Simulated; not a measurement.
## NaF (Villiaumite): lattice thermal conductivity against temperature, fitted and tested on a withheld row

System: NaF (Villiaumite), 1 Na and 1 F in the cell, space group Fm-3m. Cell as run: a = 3.273, b = 3.273, c = 3.273 Å, angles 60.0, 60.0, 60.0°, 2 atoms. From the study “NaF (Villiaumite, Fm-3m): lattice thermal conductivity”.

Method: DFT PBEsol, scalar-relativistic, plane waves, PAW; PAW set soft_1. Settings shared by all rows: cutoff 420 eV, 8×8×8 k-mesh, fixed occupations, search for lower states off, third order supercell 4×4×4, pair cutoff 5.325 Å, distances inside cutoff 5, atoms in the supercell 128, q-mesh of the transport sums 23×23×23, isotopes natural, dipole term asked on, 4×4×4 supercell, PAW set soft 1. The program's warnings: rigid motions undeclared. A measured thermal conductivity near room temperature is 18.4 W/m/K (arXiv:1611.05714); the calculated 23.6 W/m/K differs by +28 %. Four-phonon, defect and boundary scattering, which are left out, would lower the calculated value; thermal expansion is left out too. The conductivities include the coherence part between close branches; the shares for grains, isotopes, branches and paths are of the relaxation-time populations alone. Cubic couplings among atoms farther apart than the pair cutoff are dropped, and neither the cutoff nor the q-mesh was shown to be converged here.

Computed values, one withheld:

```
temperature (K)  lattice thermal conductivity (W/m/K)
            100                                 74.88
            150                                 47.69
            200                                 35.43
            300                                 23.59
            400                                 17.76
            500                                     ?
            600                                 11.97
            800                                  9.09
```

Q: Fit the rows given and predict the lattice thermal conductivity at temperature = 500 K.

**Law.** When phonons scatter mainly on other phonons, their number grows with T and κ falls roughly as 1/T at high temperature, a straight line of ln κ against ln T. Only rows from 300 K up are used. In symbols, ln κ = c0 + c1 ln T, with lattice thermal conductivity in W/m/K.

**Fit.** Least squares on 4 rows: the means are 6.1942 for ln T and 2.68182 for ln κ; the sums about the means are Sxx = 0.563159 and Sxy = -0.547611. So c1 = Sxy/Sxx = -0.97239 and c0 = 2.68182 − c1 × 6.1942 = 8.705.

```
temperature (K)    ln T    ln κ  computed     fit  computed − fit
            300  5.7038  3.1608     23.59  23.540           0.050
            400  5.9915  2.8769     17.76  17.795          -0.035
            600  6.3969  2.4824     11.97  11.998          -0.028
            800  6.6846  2.2072      9.09   9.070           0.020
```

The exponent is c1 = -0.972, against −1 for the simple law.

**Prediction.** At temperature = 500 K, ln T = 6.2146, the fit gives ln κ = 2.6620, so the law predicts 14.325 W/m/K. The computed value is 14.28 W/m/K, 0.045 below the prediction (0.3 % of it). The row lies between fitted rows, so this is an interpolation.

The run (finite-displacement phonons and thermal conductivity, PBEsol, NaF, 2 atoms in the unit cell, k-mesh 8×8×8, cutoff 420 eV, supercell 4×4×4, third-order supercell 4×4×4, dense mesh 23×23×23) took 2.4 min on 1 × NVIDIA GB200 with 18 threads of Arm Neoverse V2, shared host.

[Logs are printed without paths, hosts, clocks, repeated set-up lines and the standing remarks that a program may print on its own settings, such as how far it seeks lower states.]

[Hosts, paths, dates, database ids (printed as entryN), source tags and the programs' standing remarks are cut or masked in the printed files.]

[A step with changed settings may run another functional than the one named; its input shows which.]
